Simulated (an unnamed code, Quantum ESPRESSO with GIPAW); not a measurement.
# GeH4: working out the 73Ge quadrupolar coupling

A plane-wave PAW calculation (PBEsol, the unnamed code) gives this electric field gradient, in 10²¹ V/m² and Cartesian axes, at one Ge site of GeH4 (atom 1; GeH4; site symmetry 1):

```
     -0.1763        0.1212        0.1433
      0.1212       -0.1230       -0.2157
      0.1433       -0.2157        0.2993
```

73Ge has spin 9/2, Q = -0.196 barn and |γ|/2π = 1.4897 MHz/T. The cell is the P2_12_12_1 form of a database entry, atoms relaxed, static and at 0 K. The PAW files were made for PBE.

**Task.** Find C_Q, η_Q and ν_Q, and the shift and width of the central transition under fast MAS at 14.1 T and 16.4 T.

1. The tensor is symmetric and traceless. Its eigenvalues, ordered by size, are V_xx = -0.0359, V_yy = -0.3676 and V_zz = 0.4036.

2. η_Q = (V_xx − V_yy)/V_zz = 0.822.

3. C_Q = eQV_zz/h. One unit of 10²¹ V/m² with one barn gives 24.18 MHz, so C_Q = 24.18 × −0.196 × 0.4036 = -1.913 MHz. A spectrum shows its size, not its sign.

4. ν_Q = 3C_Q/[2I(2I−1)] = 0.080 MHz in size, and P_Q = |C_Q|√(1 + η²/3) = 2.117 MHz.

5. The resonances lie at ν0 = 21.01 and 24.43 MHz, so ν_Q/ν0 is 0.004 at most and second order holds. The centre of gravity moves by δ_Q = −(3/40)(P_Q/ν0)² F × 10⁶ ppm, with F = [I(I+1) − 3/4]/[I²(2I−1)²] = 0.01852: -14.1 ppm at 14.1 T and -10.4 ppm at 16.4 T.

6. Summing the second-order term over orientations gives a full width of 31.9 ppm (0.67 kHz) and 23.6 ppm (0.58 kHz). In ppm both fall as 1/B²: (14.1/16.4)² = 0.739. The spinning rate must pass the static width for this shape to show cleanly.

Measured cost: 3.3 s on 4 threads of Arm Neoverse V2, shared host (unnamed code, SCF and fields at the nuclei, PBEsol, GeH4, 20 atoms, k-mesh 4×3×3, cutoff 420 eV).

[Banner, clock, file and message-heading lines were taken out of the pw.x and gipaw.x logs.]

[Logs are printed without paths, hosts, clocks, repeated set-up lines and the standing remarks that a program may print on its own settings, such as how far it seeks lower states.]

[Hosts, paths, dates, database ids (printed as entryN), source tags and the programs' standing remarks are cut or masked in the printed files.]

[This study's Quantum ESPRESSO runs used a patched development version (8.0dev).]
